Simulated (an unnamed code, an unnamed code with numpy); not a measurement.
# ZrO2: band edges, effective masses and transport, part 3 of 3

How do electrons and holes move in ZrO2? Find the band edges, their curvature and the transport coefficients against doping.

unnamed code; DFT PBEsol, scalar-relativistic, plane waves, PAW; PAW set soft_1.

So far, gap on the ground-state mesh (eV): step 2 (a first look on a coarse mesh) 3.87; step 3 (relaxing the structure) 3.90; step 4 (tight relaxation) 3.90; step 7 (curvature at the band edges) 3.90.

**8. Transport from the interpolated bands**

The bands are interpolated by star functions and summed on a fine mesh. With rigid bands and one relaxation time τ, the Seebeck coefficient is free of τ and the conductivities scale with it.

This step: DFT PBEsol, scalar-relativistic, plane waves, PAW; PAW set soft_1 (unnamed code with numpy post-processing).

This step gave:

| Property | Result |
| --- | --- |
| hole density-of-states mass at 300 K | 4.86 m_e, all valleys |
| electron density-of-states mass at 300 K | 0.775 m_e, all valleys; rough where light |
| gap used | 3.905 eV |

Rigid bands, constant relaxation time; rows that the mesh does not resolve are left out; y agrees with x. Transport, by row, the first 40 of 48 rows:

| T (K) | doping (cm^-3, + holes) | mu - E_VBM (eV) | S x (uV/K) | S z (uV/K) | sigma/tau x (1/(Ω m s)) | sigma/tau z (1/(Ω m s)) | kappa_e/tau x (W/(m K s)) | kappa_e/tau z (W/(m K s)) | S² sigma/tau x (W/(m K² s)) | S² sigma/tau z (W/(m K² s)) | R_H, B along z (cm³/C) | Lorenz number (1e-8 V²/K²) | conductivity mass (m_e) | minority/majority carriers | mean S with tau ~ 1/DOS (uV/K) |
| --- | --- | --- | --- | --- | --- | --- | --- | --- | --- | --- | --- | --- | --- | --- | --- |
| 300 | -1.00e21 | 4.32 | -24.6 | -20.8 | 4.79e19 | 9.60e18 | 3.46e14 | 6.40e13 | 2.91e10 | 4.17e9 | -0.00624 | 2.39 | 0.802 | 7.30e-74 | -7.9 |
| 300 | -3.00e20 | 4.103 | -52.6 | -52 | 1.67e19 | 3.28e18 | 1.16e14 | 2.27e13 | 4.60e10 | 8.85e9 | -0.0208 | 2.32 | 0.693 | 1.10e-69 | -29.7 |
| 300 | -1.00e20 | 3.998 | -100.6 | -101.3 | 5.90e18 | 1.15e18 | 3.78e13 | 7.41e12 | 5.98e10 | 1.18e10 | -0.0625 | 2.14 | 0.653 | 1.80e-67 | -68.7 |
| 300 | -3.00e19 | 3.935 | -179.3 | -179.7 | 1.82e18 | 3.54e17 | 1.07e13 | 2.10e12 | 5.84e10 | 1.14e10 | -0.208 | 1.97 | 0.636 | 7.10e-66 | -138.4 |
| 300 | -1.00e19 | 3.896 | -265.3 | -265.7 | 6.11e17 | 1.19e17 | 3.47e12 | 6.77e11 | 4.30e10 | 8.40e9 | -0.625 | 1.89 | 0.63 | 9.50e-65 | -220 |
| 300 | -3.00e18 | 3.861 | -365.8 | -366.2 | 1.84e17 | 3.58e16 | 1.03e12 | 2.00e11 | 2.46e10 | 4.80e9 | -2.08 | 1.86 | 0.628 | 1.20e-63 | -318.5 |
| 300 | -1.00e18 | 3.832 | -459.5 | -460 | 6.14e16 | 1.19e16 | 3.41e11 | 6.65e10 | 1.30e10 | 2.53e9 | -6.25 | 1.85 | 0.628 | 1.10e-62 | -411.7 |
| 300 | -1.00e17 | 3.772 | -657.5 | -657.9 | 6.14e15 | 1.20e15 | 3.40e10 | 6.64e9 | 2.65e9 | 5.17e8 | -62.5 | 1.85 | 0.628 | 1.20e-60 | -609.4 |
| 300 | 1.00e17 | 0.2042 | 929.7 | 938.8 | 1.59e15 | 1.37e15 | 1.05e10 | 6.52e9 | 1.37e9 | 1.21e9 | 72.2 | 2.02 | 1.86 | 1.20e-60 | 823.2 |
| 300 | 1.00e18 | 0.1446 | 731.3 | 740.4 | 1.59e16 | 1.37e16 | 1.05e11 | 6.52e10 | 8.50e9 | 7.50e9 | 7.22 | 2.02 | 1.86 | 1.20e-62 | 624.9 |
| 300 | 3.00e18 | 0.1162 | 636.8 | 645.8 | 4.77e16 | 4.10e16 | 3.16e11 | 1.95e11 | 1.93e10 | 1.71e10 | 2.41 | 2.02 | 1.86 | 1.30e-63 | 530.4 |
| 300 | 1.00e19 | 0.0849 | 533.5 | 542.1 | 1.59e17 | 1.37e17 | 1.05e12 | 6.51e11 | 4.51e10 | 4.02e10 | 0.721 | 2.02 | 1.86 | 1.10e-64 | 427.4 |
| 300 | 3.00e19 | 0.0561 | 440.1 | 447.8 | 4.73e17 | 4.10e17 | 3.14e12 | 1.95e12 | 9.17e10 | 8.23e10 | 0.24 | 2.02 | 1.87 | 1.30e-65 | 334.6 |
| 300 | 1.00e20 | 0.0237 | 340.4 | 345.3 | 1.55e18 | 1.36e18 | 1.03e13 | 6.47e12 | 1.80e11 | 1.63e11 | 0.0716 | 2.02 | 1.89 | 1.10e-66 | 237 |
| 300 | 3.00e20 | -0.0081 | 255.9 | 254.1 | 4.47e18 | 4.04e18 | 2.99e13 | 1.91e13 | 2.93e11 | 2.61e11 | 0.0235 | 2.02 | 1.95 | 1.00e-67 | 156.4 |
| 300 | 1.00e21 | -0.0492 | 177.7 | 161.5 | 1.35e19 | 1.25e19 | 9.10e13 | 5.91e13 | 4.27e11 | 3.27e11 | 0.00679 | 2.03 | 2.14 | 6.40e-69 | 84.4 |
| 600 | -1.00e21 | 4.312 | -49.7 | -35.8 | 4.72e19 | 8.91e18 | 6.55e14 | 1.06e14 | 1.16e11 | 1.14e10 | -0.00624 | 2.29 | 0.819 | 7.80e-37 | -17 |
| 600 | -3.00e20 | 4.091 | -99.7 | -98.7 | 1.63e19 | 3.19e18 | 2.07e14 | 3.95e13 | 1.62e11 | 3.11e10 | -0.0209 | 2.12 | 0.71 | 1.90e-34 | -62.1 |
| 600 | -1.00e20 | 3.974 | -169.6 | -169.5 | 5.71e18 | 1.12e18 | 6.71e13 | 1.30e13 | 1.64e11 | 3.21e10 | -0.0626 | 1.96 | 0.675 | 5.30e-33 | -125.7 |
| 600 | -3.00e19 | 3.889 | -262.7 | -262.9 | 1.75e18 | 3.41e17 | 1.96e13 | 3.80e12 | 1.20e11 | 2.36e10 | -0.209 | 1.87 | 0.662 | 9.30e-32 | -214.8 |
| 600 | -1.00e19 | 3.825 | -354 | -354.3 | 5.86e17 | 1.14e17 | 6.47e12 | 1.25e12 | 7.34e10 | 1.44e10 | -0.626 | 1.84 | 0.658 | 9.50e-31 | -304.6 |
| 600 | -3.00e18 | 3.76 | -456.6 | -456.9 | 1.76e17 | 3.44e16 | 1.93e12 | 3.75e11 | 3.67e10 | 7.18e9 | -2.09 | 1.83 | 0.656 | 1.10e-29 | -406.6 |
| 600 | -1.00e18 | 3.703 | -550.9 | -551.2 | 5.87e16 | 1.15e16 | 6.43e11 | 1.25e11 | 1.78e10 | 3.49e9 | -6.26 | 1.83 | 0.656 | 1.00e-28 | -500.7 |
| 600 | -1.00e17 | 3.584 | -749.2 | -749.5 | 5.87e15 | 1.15e15 | 6.43e10 | 1.25e10 | 3.30e9 | 6.45e8 | -62.6 | 1.82 | 0.656 | 1.00e-26 | -698.9 |
| 600 | 1.00e17 | 0.4893 | 1052 | 1020 | 1.20e15 | 9.19e14 | 1.14e10 | 6.20e9 | 1.33e9 | 9.56e8 | 61.6 | 1.45 | 2.54 | 1.00e-26 | 957.5 |
| 600 | 1.00e18 | 0.3702 | 853.2 | 821.6 | 1.20e16 | 9.19e15 | 1.14e11 | 6.20e10 | 8.77e9 | 6.20e9 | 6.16 | 1.45 | 2.54 | 1.00e-28 | 759.1 |
| 600 | 3.00e18 | 0.3134 | 758.5 | 727 | 3.61e16 | 2.76e16 | 3.42e11 | 1.86e11 | 2.08e10 | 1.46e10 | 2.05 | 1.45 | 2.54 | 1.10e-29 | 664.5 |
| 600 | 1.00e19 | 0.2511 | 654.9 | 623.3 | 1.20e17 | 9.18e16 | 1.14e12 | 6.19e11 | 5.16e10 | 3.57e10 | 0.616 | 1.45 | 2.54 | 1.00e-30 | 560.9 |
| 600 | 3.00e19 | 0.1941 | 560.4 | 528.7 | 3.61e17 | 2.75e17 | 3.41e12 | 1.86e12 | 1.13e11 | 7.69e10 | 0.205 | 1.45 | 2.54 | 1.10e-31 | 466.7 |
| 600 | 1.00e20 | 0.1313 | 457.3 | 425.2 | 1.20e18 | 9.12e17 | 1.13e13 | 6.17e12 | 2.51e11 | 1.65e11 | 0.0613 | 1.45 | 2.56 | 1.00e-32 | 364.3 |
| 600 | 3.00e20 | 0.0729 | 364.5 | 331.4 | 3.56e18 | 2.69e18 | 3.34e13 | 1.83e13 | 4.73e11 | 2.96e11 | 0.0202 | 1.45 | 2.58 | 1.10e-33 | 273.6 |
| 600 | 1.00e21 | 0.0051 | 266.1 | 230.3 | 1.15e19 | 8.50e18 | 1.06e14 | 5.94e13 | 8.16e11 | 4.51e11 | 0.0058 | 1.44 | 2.68 | 8.80e-35 | 182.3 |
| 900 | -1.00e21 | 4.298 | -73.7 | -52.8 | 4.59e19 | 8.22e18 | 9.03e14 | 1.35e14 | 2.49e11 | 2.29e10 | -0.00627 | 2.16 | 0.845 | 2.50e-24 | -28.8 |
| 900 | -3.00e20 | 4.069 | -138.2 | -132.4 | 1.57e19 | 3.04e18 | 2.82e14 | 4.84e13 | 3.00e11 | 5.33e10 | -0.021 | 1.98 | 0.736 | 1.60e-22 | -91.1 |
| 900 | -1.00e20 | 3.935 | -217.3 | -214 | 5.48e18 | 1.07e18 | 9.28e13 | 1.65e13 | 2.59e11 | 4.88e10 | -0.0629 | 1.87 | 0.703 | 2.70e-21 | -166.8 |
| 900 | -3.00e19 | 3.824 | -314.9 | -312.3 | 1.67e18 | 3.25e17 | 2.75e13 | 4.94e12 | 1.66e11 | 3.17e10 | -0.209 | 1.82 | 0.692 | 3.80e-20 | -262.5 |
| 900 | -1.00e19 | 3.733 | -407.7 | -405.3 | 5.60e17 | 1.09e17 | 9.13e12 | 1.65e12 | 9.30e10 | 1.79e10 | -0.628 | 1.8 | 0.688 | 3.60e-19 | -354.6 |
| 900 | -3.00e18 | 3.638 | -510.8 | -508.5 | 1.68e17 | 3.28e16 | 2.73e12 | 4.93e11 | 4.39e10 | 8.47e9 | -2.09 | 1.79 | 0.687 | 4.20e-18 | -457.5 |
| 900 | -1.00e18 | 3.552 | -605.3 | -603 | 5.61e16 | 1.09e16 | 9.11e11 | 1.64e11 | 2.05e10 | 3.97e9 | -6.28 | 1.79 | 0.687 | 3.80e-17 | -551.9 |
| 900 | -1.00e17 | 3.373 | -803.6 | -801.3 | 5.61e15 | 1.09e15 | 9.11e10 | 1.64e10 | 3.62e9 | 7.02e8 | -62.8 | 1.79 | 0.687 | 3.80e-15 | -750.2 |

Mean of the diagonal. The Seebeck coefficient by p-type doping:

| p-type doping (cm^-3) | 300 K (μV/K) | 600 K (μV/K) | 900 K (μV/K) |
| --- | --- | --- | --- |
| 1.0e17 | 933 | 1041 | 1084 |
| 1.0e18 | 734 | 843 | 886 |
| 3.0e18 | 640 | 748 | 791 |
| 1.0e19 | 536 | 644 | 688 |
| 3.0e19 | 443 | 550 | 593 |
| 1.0e20 | 342 | 447 | 489 |
| 3.0e20 | 255 | 353 | 395 |
| 1.0e21 | 172 | 254 | 292 |

The density of states has structure finer than the step of the table below, so its rows give means over 0.25 eV, whole bins alone (the curve runs from -1.5 to 5.38 eV). Peaks (eV: height): -0.580: 11.0, -0.380: 15.6, -0.260: 10.2, 5.340: 10.9.

Table of density of states by energy, zero at the valence-band maximum; means over each step:

| energy (eV) | density of states (states/eV/cell) |
| --- | --- |
| -1.25 | 5.00 |
| -1.00 | 5.77 |
| -0.75 | 6.61 |
| -0.50 | 9.93 |
| -0.25 | 9.09 |
| 0.00 | 1.49 |
| 0.25 | 0 |
| 0.50 | 0 |
| 0.75 | 0 |
| 1.00 | 0 |
| 1.25 | 0 |
| 1.50 | 0 |
| 1.75 | 0 |
| 2.00 | 0 |
| 2.25 | 0 |
| 2.50 | 0 |
| 2.75 | 0 |
| 3.00 | 0 |
| 3.25 | 0 |
| 3.50 | 0 |
| 3.75 | 3.6e-4 |
| 4.00 | 0.118 |
| 4.25 | 0.301 |
| 4.50 | 0.539 |
| 4.75 | 0.906 |
| 5.00 | 3.98 |
| 5.25 | 8.31 |

Settings: bands on 12×12×12 points, 1025 star functions (5 a point), sums on 77×77×105; no shift of the gap.

The thermal density-of-states mass of electrons, 0.78 mₑ, agrees with 0.76 mₑ from the curvature and the valley count.

**9. What came out**

```json
{
  "gap": "3.905 eV, indirect",
  "valence-band maximum": "M",
  "conduction-band minimum": "Γ",
  "electron masses (mₑ)": "0.443, 0.443, 2.27",
  "hole masses along [100], from the top branch down (mₑ)": "1.37, 0.655",
  "hole masses along [001], from the top branch down (mₑ)": "3.47, 3.47",
  "Seebeck coefficient at 300 K, n-type 1e19 cm⁻³ (x, y, z)": "-265, -265, -266 µV/K",
  "Seebeck coefficient at 300 K, p-type 1e19 cm⁻³ (x, y, z)": "534, 534, 542 µV/K"
}
```

In words: ZrO2 has an indirect gap of 3.90 eV at this level, from M to Γ, with conductivity masses of 0.60 mₑ (from the curvature) for electrons and 1.9 mₑ (thermal average) for holes. The conduction valley is strongly anisotropic: its heaviest mass is 5.1 times its lightest. The valence top is 2-fold degenerate, so holes have several branches whose masses depend on direction. At 1e20 cm⁻³ and 300 K the power factor over τ is larger for holes, by a factor of 4.0; equal relaxation times are assumed, which favours heavy bands. Between 1e17 and 1e18 cm⁻³ the Seebeck coefficient of holes falls by 198 µV/K, the (k/e) ln 10 = 198 µV/K a decade of a non-degenerate gas. Semilocal functionals usually give gaps that are too small, and light masses that are too light along with them. Spin–orbit coupling is left out, which can shift and split bands of the heavier elements. The PAW files were made for PBE, whichever functional acts on the valence electrons.

Measured cost of this study's runs, whether or not they are used above (unnamed code, ZrO2, 6 atoms, cutoff 600 eV), all on 4 threads of Intel Xeon Platinum 8259CL at 2.50GHz (Skylake/Cascade Lake), shared host:

| run | level | k-mesh | dense mesh | runs | wall time |
| --- | --- | --- | --- | --- | --- |
| SCF | PBEsol | 6×6×6 | – | 1 | 7.8 s |
| cell relaxation | PBEsol | 8×8×8 | – | 2 | 21 to 23 s each |
| SCF, dense-mesh levels and bands, from a saved state | PBEsol | 8×8×8 | 12×12×12 | 1 | 14 s |
| SCF and states at listed k-points, from a saved state | PBEsol | 8×8×8 | – | 2 | 4.3 to 13 s each |
| relaxation of atoms and states at listed k-points | PBEsol | 6×6×6 | – | 6 | 8.7 to 22 s each |
| DFPT phonons | PBEsol | 8×8×8 | – | 1 | 9 min |
| SCF | r2SCAN | 8×8×8 | – | 1 | 8.1 s |
| SCF, dense-mesh levels and bands, from a saved state | r2SCAN | 8×8×8 | 12×12×12 | 1 | 16 s |
| SCF and states at listed k-points, from a saved state | r2SCAN | 8×8×8 | – | 2 | 5.8 to 13 s each |

Each time is that of one step. Some steps read the files of earlier runs, which need not all be listed here.

[Launcher and loader lines and one remark on files are left out of these logs.]

[Logs are printed without paths, hosts, clocks, repeated set-up lines and the standing remarks that a program may print on its own settings, such as how far it seeks lower states.]

[Hosts, paths, dates, database ids (printed as entryN), source tags and the programs' standing remarks are cut or masked in the printed files.]
